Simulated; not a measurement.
# Sr (Fm-3m): electron–phonon coupling and resistivity, part 2 of 3

Question: is the lattice of Sr (Fm-3m) stable, and if so, what are its coupling constant and resistivity?

DFT PBE, scalar-relativistic, plane waves, PAW.

So far. Step 2 (Relaxation): The largest force is now zero by symmetry and the largest stress component 0.0098 GPa, small enough for phonons. Step 3 (Phonons: q 1×1×1, k 5×5×5): With one atom in the cell, the zone centre holds the three translations alone and tests nothing. The relaxed cell has a = 6.021 Å (conventional setting).

## (4) Coupling and resistivity: q 1×1×1, k 5×5×5, scattering 8×8×8

A first run on coarse meshes.

The input, input.yaml:

```yaml
crystal:
  lattice:
    - [0.0, 3.0105148263, 3.0105148263]
    - [3.0105148263, 0.0, 3.0105148263]
    - [3.0105148263, 3.0105148263, 0.0]
  atoms:
    - { symbol: Sr, position: [0.0, 0.0, 0.0] }
kpoints:
  mp_grid: { grid: [5, 5, 5] }
hamiltonian:
  xc: pbe
scf:
  occupations: { method: methfessel_paxton, width: 0.2 }
output:
  eigenvalues: true
phonons:
  method: dfpt
  qmesh: [1, 1, 1]
  temperatures: { t_max: 1000, t_step: 50 }
  qpath:
    path:
      - [[0.0, 0.0, 0.0], [0.5, 0.0, 0.5], [0.625, 0.25, 0.625]]
      - [[0.375, 0.375, 0.75], [0.0, 0.0, 0.0], [0.5, 0.5, 0.5], [0.5, 0.25, 0.75], [0.5, 0.0, 0.5]]
    npoints: 10
  electrical_resistivity:
    mesh: [8, 8, 8]
    temperatures: [20.0, 50.0, 80.0, 100.0, 150.0, 200.0, 273.0, 300.0, 400.0, 500.0, 600.0, 800.0]
  superconductivity: { mesh: [8, 8, 8], eliashberg_equations: false }
  electron_occupations: "off"
```

The run is started by

```sh
$ dft run input.yaml --threads 4 --pin off --max-ram 10240MiB --backend cpu --events-out ev --progress --plain --runs-dir out
```

Numbers of over 12 decimals in the logs are rounded to 6 here.

The program printed:

```text
[the first part of the log is left out]
  E_kinetic    = 241.403225
  E_local      = -768.707915  (includes V_loc(G=0)·N_el)
  E_nonlocal   = 202.864138
  E_hartree    = 194.409881
  E_xc         = -171.247565
  E_vxc        = -159.280344  (∫ρ·V_xc dr)
  E_paw        = -2694.716640  (= ΣΔE_a)
  E_vpaw       = -40.697982  (= ΣTr[D̂ρ^β])
  E_aug_tail   = -0.000001  (compensation charges beyond the density's cutoff)
  E_ewald      = -548.248325
  E_smearing   = 0.010017  (= −TS)
  E_closure    = -0.000000  (closes the sum)
  Σ components = -3544.233186   (vs F -3544.233186, Δ=0.00e0)
--- Band table (eV; the first three rows and the last of 18) ---
  k-point 0: bands = ["-31.4417", "-13.3302", "-13.3302", "-13.3302", "1.4690", "7.4877", "7.4877", "7.4877", "8.9672"]
  k-point 1: bands = ["-31.4367", "-13.4014", "-13.3398", "-13.3398", "2.0930", "6.6930", "7.6625", "7.6625", "8.7992"]
  k-point 2: bands = ["-31.4287", "-13.5133", "-13.3552", "-13.3552", "3.5540", "5.5350", "7.3957", "7.3957", "9.7010"]
  k-point 17: bands = ["-31.4237", "-13.4827", "-13.4359", "-13.3912", "4.7121", "5.7320", "5.8913", "7.9362", "9.5330"]
--- Phonons (Γ-DFPT): 1 representative perturbation + reference, on 18 of 125 k-points (Σ response iterations 4) ---
  k mesh reduced under 8 symmetry operations, with k and −k counted as one. Each operation leaves every solved perturbation unchanged. A smaller set is not used because it would not reduce the number of displacements times k-points to solve
  ASR residual: 4.461e-5 → 0.000e0 eV/Å²; symmetrization residual: 1.838e-20 eV/Å²
  ASR residual per site (eV/Å²): 4.46e-5
  Γ frequencies (cm⁻¹): 0.00 0.00 0.00
--- Phonons (arbitrary-q DFPT): 1 irreducible q on the 1×1×1 mesh ---
  q = [0.0000, 0.0000, 0.0000] (star 1, of the zone-centre solve; hermiticity 4.12e-16, symmetrization 4.56e-16): -0.00 -0.00 0.00
  sum rule: each row above includes the acoustic sum rule's correction from the zone centre's row sums; it moved no ω² by more than (0.37 cm⁻¹)²
  mesh force constants: q→R imaginary residual 0.00e0; ASR residual 4.461e-5 → 0.000e0 eV/Å²; symmetrization residual 1.355e-20 eV/Å²
  interpolated dispersion: 62 rows × 3 modes
  density of states and harmonic sums: on the 18×18×18 q-mesh, interpolated from the force constants of a 1×1×1 supercell (no non-analytic term)
  largest difference from the sums on the solved wave vectors: F 0.00e0 eV, S 0.00e0 and C_V 0.00e0 eV/K
  zero-point energy: -0.000000 eV/cell   skipped modes (ω ≤ 0): 585, of them read as no rigid motion or as one in doubt: 582 (2.999e0 modes/cell left out, lowest 0.00 cm⁻¹)   left out of the sums: 1.00e0 of the cell's modes: C_V's classical limit lies that fraction below 3 k_B per atom; for a crystal, a wire or a layer, F and S can be off by more, and a phonons.interpolated_qmesh denser along its periods is the remedy for the sampling
Error: electrical resistivity: the lowest mode at the wavevector [0.0000, 0.0000, 0.1250] has zero frequency, as a layer's or a chain's that nothing holds: the electrons' scattering needs a crystal or sheet that is bound throughout
The harmonic force constants that this run solved are whole in <dir>
```

Elapsed: 0.91 s, on 4 threads of Intel Xeon Platinum 8559C (Emerald Rapids), shared host; peak memory 0.41 GiB.

The run ended with an error.

The program's message: “electrical resistivity: the lowest mode at the wavevector [0.0000, 0.0000, 0.1250] has zero frequency, as a layer's or a chain's that nothing holds: the electrons' scattering needs a crystal or sheet …”

On so coarse a q mesh the interpolation leaves a mode at zero frequency, and the run stops; a finer q mesh removes it.

## (5) Resistivity: q 2×2×2, k 6×6×6, scattering 12×12×12

The next rung changes the q mesh, which sets the reach of the force constants and couplings; the k mesh of the density and its response; the scattering mesh, which samples the Fermi surface.

input.yaml, the sections that differ from step 4:

```yaml
kpoints:
  mp_grid: { grid: [6, 6, 6] }
phonons:
  method: dfpt
  qmesh: [2, 2, 2]
  temperatures: { t_max: 1000, t_step: 50 }
  qpath:
    path:
      - [[0.0, 0.0, 0.0], [0.5, 0.0, 0.5], [0.625, 0.25, 0.625]]
      - [[0.375, 0.375, 0.75], [0.0, 0.0, 0.0], [0.5, 0.5, 0.5], [0.5, 0.25, 0.75], [0.5, 0.0, 0.5]]
    npoints: 10
  electrical_resistivity:
    mesh: [12, 12, 12]
    temperatures: [20.0, 50.0, 80.0, 100.0, 150.0, 200.0, 273.0, 300.0, 400.0, 500.0, 600.0, 800.0]
  superconductivity: { mesh: [12, 12, 12] }
# crystal, hamiltonian, scf, output: as in step 4
```

The program printed:

```text
[...]
Crystal: 1 atoms, lattice volume = 54.570 Å³
Basis set: ecut = 420 eV, 1067 PW (Γ), exchange–correlation on 60×60×60 points (8 copies of the dense FFT grid, shifted against one another)
Bands: 9, of which v1, the nominal top of the filled ones, is band 5 counted from 1 (4 counted from 0)
Symmetry: 48 space group operations
k-points: 16 of 216
[...]
SCF iter   1: F=—  HF=-3544.198441 eV  |F-HF|=—  |Δ(HF+E_count)|=         —  Δρ=7.99e-4  dr2=4.54e-4  ethr=1.77e-3  ⟨swp⟩=6.2  Hψ=1209  notcnv=0
[...]
SCF iter   8: F=-3544.199145 eV  HF=-3544.199145 eV  |F-HF|=4.55e-13  |Δ(HF+E_count)|=  5.37e-11  S|Δr|=    0.00e0  Δρ=5.90e-8  dr2=1.07e-12  ethr=1.00e-12  ⟨swp⟩=5.0  Hψ=744  notcnv=0
SCF 1 converged in 8 iterations: F = -3544.199145 eV  dr2 = 1.07e-12
[...]
NSCF: frozen V_eff on 16 k-points
[...]
DFPT response loops at q = (0, 0, 0) (fractional): preconditioner auto → Kerker (q_TF=auto, 2.056 Å⁻¹) (partly filled bands, converged f_vac=0.000); β = 1.00, the filter's whole step (`scf.mixing.beta` (0.50) is not read by the response loops under this deck's `scf.mixing.preconditioner`; to damp them name `kerker` or `kerker_dos`, under which they read `scf.mixing.beta`, and type it under 1.00, their step now; both keys bind the ground state too); Broyden in place of MSR1
[...]
SCF iter   1: F=—  HF=-3544.198441 eV  |F-HF|=—  |Δ(HF+E_count)|=         —  Δρ=7.99e-4  dr2=4.54e-4  ethr=1.77e-3  ⟨swp⟩=6.2  Hψ=1209  notcnv=0
[...]
SCF iter   8: F=-3544.199145 eV  HF=-3544.199145 eV  |F-HF|=0.00e0  |Δ(HF+E_count)|=  5.37e-11  S|Δr|=    0.00e0  Δρ=5.86e-8  dr2=1.05e-12  ethr=1.00e-12  ⟨swp⟩=1.4  Hψ=435  notcnv=0
SCF 2 converged in 8 iterations: F = -3544.199145 eV  dr2 = 1.05e-12
[...]
SCF converged after 8 iterations
[...]
Free energy (F): -3544.199145 eV
[...]
Internal energy: -3544.191333 eV  (E = F + TS)
E sigma→0 (E₀):  -3544.197192 eV
Entropy (-TS):   -0.007812 eV (-7.812 meV/atom)
Fermi energy:    5.128642 eV
[...]
--- Band table (eV; the first three rows and the last of 16) ---
[...]
--- Phonons (Γ-DFPT): 1 representative perturbation + reference (Σ response iterations 5) ---
  ASR residual: 3.581e-5 → 0.000e0 eV/Å²; symmetrization residual: 4.441e-16 eV/Å²
  ASR residual per site (eV/Å²): 3.58e-5
  Γ frequencies (cm⁻¹): 0.00 0.00 0.00
--- Phonons (arbitrary-q DFPT): 3 irreducible q on the 2×2×2 mesh ---
[...]
q = [0.0000, 0.0000, -0.5000] (star 4, 1 solved perturbation on 68 of 216 k-point pairs; hermiticity 2.94e-14, symmetrization 2.51e-13): 47.55 47.55 94.70
  q = [0.0000, -0.5000, -0.5000] (star 3, 2 solved perturbations in 76 linear systems a pass and spin channel, the states on 46 of 216 k-point pairs; hermiticity 9.82e-14, symmetrization 3.79e-14): 76.91 76.91 100.45
[...]
interpolated dispersion: 62 rows × 3 modes
[...]
zero-point energy: 0.012677 eV/cell   skipped modes (ω ≤ 0): 3   left out of the sums: 1.71e-4 of the cell's modes: C_V's classical limit lies that fraction below 3 k_B per atom; for a crystal, a wire or a layer, F and S can be off by more, and a phonons.interpolated_qmesh denser along its periods is the remedy for the sampling
--- Electrical resistivity: potentials and phonons of a 2×2×2 supercell ---
  scattering by harmonic phonons alone, with no dipole-dipole term; scattering by other electrons, impurities, surfaces and spin disorder is left out, and so is spin–orbit coupling
  the resistivity is that of a variational response, whose dependence on the energy is improved iteratively
  at the Fermi level of each mesh (of a tensor a third of its trace):
           mesh   spin    states/(eV spin)  plasma energy (eV)         λ      λ_tr    ħω_log (meV)
       12×12×12                     1.1630              2.6475    0.1637    0.1967           7.929
          6×6×6                     2.9340              2.7048    0.3915    0.5181           8.735
          3×3×3                     0.4306              3.2604    0.1258    0.1335           8.534
  resistivity on the deck's mesh, µΩ·cm:
     T (K)       trace/3  mesh converged            xx            yy            zz    lowest order   relaxation time
     20.00     4.1883e-1              no     4.1883e-1     4.1883e-1     4.1883e-1       6.1135e-1         4.1010e-1
     50.00      3.1381e0              no      3.1381e0      3.1381e0      3.1381e0        3.5630e0          3.0306e0
     80.00      5.6470e0              no      5.6470e0      5.6470e0      5.6470e0        6.3293e0          5.4803e0
    100.00      7.0473e0              no      7.0473e0      7.0473e0      7.0473e0        7.9890e0          6.8505e0
    150.00      1.0122e1              no      1.0122e1      1.0122e1      1.0122e1        1.1757e1          9.8634e0
    200.00      1.2858e1              no      1.2858e1      1.2858e1      1.2858e1        1.5186e1          1.2554e1
    273.00      1.6461e1              no      1.6461e1      1.6461e1      1.6461e1        1.9836e1          1.6117e1
    300.00      1.7696e1              no      1.7696e1      1.7696e1      1.7696e1        2.1487e1          1.7343e1
    400.00      2.1933e1              no      2.1933e1      2.1933e1      2.1933e1        2.7413e1          2.1579e1
    500.00      2.5750e1              no      2.5750e1      2.5750e1      2.5750e1        3.3200e1          2.5431e1
    600.00      2.9282e1              no      2.9282e1      2.9282e1      2.9282e1        3.9031e1          2.9021e1
    800.00      3.5743e1              no      3.5743e1      3.5743e1      3.5743e1        5.0996e1          3.5628e1
  mean free path at 20 K (of a tensor a third of its trace): 954 nm by what each carries, 653 by the Fermi surface alone
[...]
Hall coefficient in a weak field at 200 K (a third of the trace): 5.783e-10 m³/C (as a tensor it moves by 22.4 % between the two finest meshes); by each state's relaxation time: 5.137e-10 m³/C; by a constant relaxation time: -1.437e-9 m³/C
[...]
the resistivity times a path that all electrons share, by the Fermi surface of the deck's mesh alone (a third of the trace): 2.734e-15 Ω·m²
  not converged in the mesh (λ; λ_tr; the resistivity at 20 K by 133.86 %; the resistivity at 50 K by 149.05 %; the resistivity at 80 K by 113.68 %; the resistivity at 100 K by 87.68 %; the resistivity at 150 K by 46.17 %; the resistivity at 200 K by 27.15 %; the resistivity at 273 K by 15.16 %; the resistivity at 300 K by 13.22 %; the resistivity at 400 K by 8.74 %; the resistivity at 500 K by 7.85 %; the resistivit [...]
  vibrations of 8 cells: unjudged by the run; compare a larger repeat
  the changes of the potential over all sites missed a rigid shift's by 0.00 % (the site terms' by 0.31 %)
  between the force constants' wavevectors the phonons are obtained by Fourier interpolation alone: along a vector of fewer than three repeats the shortest translation of the supercell is 8.515 Å, and under 10.644 Å the phonon self-energy is left out by default: enlarge phonons.supercell (under dfpt, phonons.qmesh)
--- Superconductivity: potentials and phonons of a 2×2×2 supercell ---
           mesh         λ    ħω_log (meV)  μ* declared at (meV)
       12×12×12    0.1637           7.929                8.961
          6×6×6    0.3915           8.735                9.365
          3×3×3    0.1258           8.534                9.188
  λ by the species' shares of the modes' patterns: Sr 0.1637
  with the Fermi level up to 12.5 meV (the hardest mode) off, states and modes as they are: density of states 0.5190 to 1.2640 /eV of one spin and cell, λ 0.0887 to 0.1746
  transition temperature on the deck's mesh (K), isotropic and anisotropic, restricted to the Fermi surface (FSR) and over the full bandwidth (FBW), and the last with the density of states resolved in a narrower window:
        μ*   McMillan   Allen–Dynes      iso. FSR      iso. FBW    aniso. FSR    aniso. FBW  narrow window
      0.08      0.000         0.000    none_found    none_found    none_found    none_found     none_found
      0.10      0.000         0.000    none_found    none_found    none_found    none_found     none_found
      0.12      0.000         0.000    none_found    none_found    none_found    none_found     none_found
      0.13      0.000         0.000    none_found    none_found    none_found    none_found     none_found
      0.14      0.000         0.000    none_found    none_found    none_found    none_found     none_found
      0.16          -             -    none_found    none_found    none_found    none_found     none_found
      0.20          -             -    none_found    none_found    none_found    none_found     none_found
  none_found: no transition down to 0.1 K
  isotope coefficients −∂ln Tc/∂ln M under μ* = 0.13, the force constants as they are, of the isotropic transitions restricted to the Fermi surface and over the full bandwidth: Sr - and -
  not converged in the mesh (λ, the transition temperature): between neighbouring meshes, the two finest first, λ moves by 139.16 % and 67.86 % and the anisotropic transition temperature over the full bandwidth at μ* = 0.13 by (not known) and (not known); converged means that the two finest part by at most 2.00 % and 5.00 %
  vibrations of 8 cells: unjudged by the run; compare a larger repeat
[...]
```

The job ended after 12 s (4 threads; peak memory 0.6 GiB).

Numbers from this step:

- gap by band count: 0.02794 eV
- gap on the k-mesh: 0.02794 eV
- direct gap on mesh: 0.02794 eV
- VBM k: 0.1667, 0.3333, -0.3333
- CBM k: 0.1667, 0.3333, -0.3333
- zero point energy: 0.01268 eV/cell
- share of imaginary modes in the plain interpolation between solved wavevectors: 0
- highest frequency, solved or plainly interpolated: 100.5 cm⁻¹
- Debye temperature (second moment): 131 K
- resistivity at 300 K: 17.7 μΩ cm
- coupling constant λ: 0.1637
- density of states at the Fermi level: 1.163 states/eV a spin and cell
- log mean phonon energy ħω_log: 7.929 meV
- transport coupling constant λ_tr: 0.1967, 0.1967, 0.1967 (xx, yy, zz)
- Drude plasma energy: 2.648, 2.648, 2.648 eV (xx, yy, zz)
- resistivity times mean free path: 27.34, 27.34, 27.34 × 10⁻¹⁶ Ω m² (xx, yy, zz)

Eliashberg function α²F against phonon energy; read off at these points:

```
phonon energy (meV)      α²F   α²F tr
               0.50        0        0
               1.00   2.8e-4   3.6e-4
               1.50  0.00118  0.00176
               2.00  0.00382  0.00613
               2.50  0.00526  0.00956
               3.00  0.00736   0.0144
               3.50   0.0107   0.0202
               4.00   0.0131   0.0249
               4.50   0.0156   0.0297
               5.00   0.0209   0.0341
               5.50   0.0281   0.0413
               6.00   0.0373   0.0562
               6.50   0.0462   0.0658
               7.00   0.0591   0.0795
               7.50   0.0680   0.0990
               8.00   0.0711    0.110
               8.50   0.0745   0.0993
               9.00   0.0818    0.106
               9.50   0.0667   0.0766
              10.00   0.0860   0.0893
              10.50    0.125   0.0953
              11.00    0.281    0.219
              11.43    0.450    0.345
              11.50    0.398    0.276
              12.00   0.0131   0.0213
```

Resistivity, by row:

```
T (K)  ρ_xx (μΩ cm)    ρ_yy    ρ_zz  ρ by Ziman's lowest order, mean  ρ by relaxation times, mean  within 2 % of the coarser mesh
   20        0.4188  0.4188  0.4188                           0.6113                       0.4101                              no
   50         3.138   3.138   3.138                            3.563                        3.031                              no
   80         5.647   5.647   5.647                            6.329                         5.48                              no
  100         7.047   7.047   7.047                            7.989                        6.851                              no
  150         10.12   10.12   10.12                            11.76                        9.863                              no
  200         12.86   12.86   12.86                            15.19                        12.55                              no
  273         16.46   16.46   16.46                            19.84                        16.12                              no
  300          17.7    17.7    17.7                            21.49                        17.34                              no
  400         21.93   21.93   21.93                            27.41                        21.58                              no
  500         25.75   25.75   25.75                             33.2                        25.43                              no
  600         29.28   29.28   29.28                            39.03                        29.02                              no
  800         35.74   35.74   35.74                               51                        35.63                              no
```

By its own test the run is not converged in the mesh. λ = 0.164 and 17.7 μΩ cm at 300 K. The run's own test puts 13 % between its two finest meshes on the component of the resistivity at 300 K that moves most, so it is not converged. By the run's own test λ moves by 139 % between its two finest scattering meshes.

(Part 2 of 3 ends here.)

[Logs are printed without paths, hosts, clocks, repeated set-up lines and the standing remarks that a program may print on its own settings, such as how far it seeks lower states.]

[Hosts, paths, dates, database ids (printed as entryN), source tags and the programs' standing remarks are cut or masked in the printed files.]
